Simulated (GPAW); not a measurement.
Two runs on Na2S (Fm-3m).

The database entry behind the starting cell differs from later determinations by our own check (about 0.15 % long), so it need not match the best structure at ambient conditions.

```xyz
3
Lattice="0.0000 3.2735 3.2735 3.2735 0.0000 3.2735 3.2735 3.2735 0.0000" Properties=species:S:1:pos:R:3 pbc="T T T"
Na    1.6367    1.6367    1.6367
Na    4.9102    4.9102    4.9102
S     0.0000    0.0000    0.0000
```

The cell and positions come from the Crystallography Open Database and are kept as given unless a step says otherwise.

The first (GPAW, G0W0 on PBE, PAW, 4×4×4 mesh, 149 bands, screening to 96 eV, Godby-Needs plasmon pole) moved the gap on the mesh from 2.49 eV to 4.07 eV.

Question: What gap does the second give (GPAW, one-shot HSE06 on PBE, PAW, 4×4×4 mesh, static)?

3.42 eV, that is −0.65 eV from the first. A hybrid holds a fixed share of exchange, and no screening is computed.

Measured cost of this study's runs, whether or not they are used above (GPAW, Na2S, 3 atoms, cutoff 450 eV), all on 4 MPI ranks of Arm Neoverse V2, shared host:

| run | level | k-mesh | bands | screening cutoff | frequencies | wall time |
| --- | --- | --- | --- | --- | --- | --- |
| SCF | PBE | 6×6×6 | – | – | – | 5 s |
| states at fixed density | PBE | 4×4×4 | 332 | – | – | 10 s |
| G0W0 | PBE | 4×4×4 | 149 | 96 eV | plasmon pole | 29 s |
| hybrid levels | HSE06 on PBE | 4×4×4 | – | – | – | 3.3 s |

Each time is that of one step. Some steps read the files of earlier runs, which need not all be listed here.

[Paths, hosts, dates, memory and timing lines, banners, echoed tables and standing remarks are left out of the program output.]

[Logs are printed without paths, hosts, clocks, repeated set-up lines and the standing remarks that a program may print on its own settings, such as how far it seeks lower states.]

[Runs of the session that timed out or met a known fault of the program may be left out.]

[Hosts, paths, dates, database ids (printed as entryN), source tags and the programs' standing remarks are cut or masked in the printed files.]
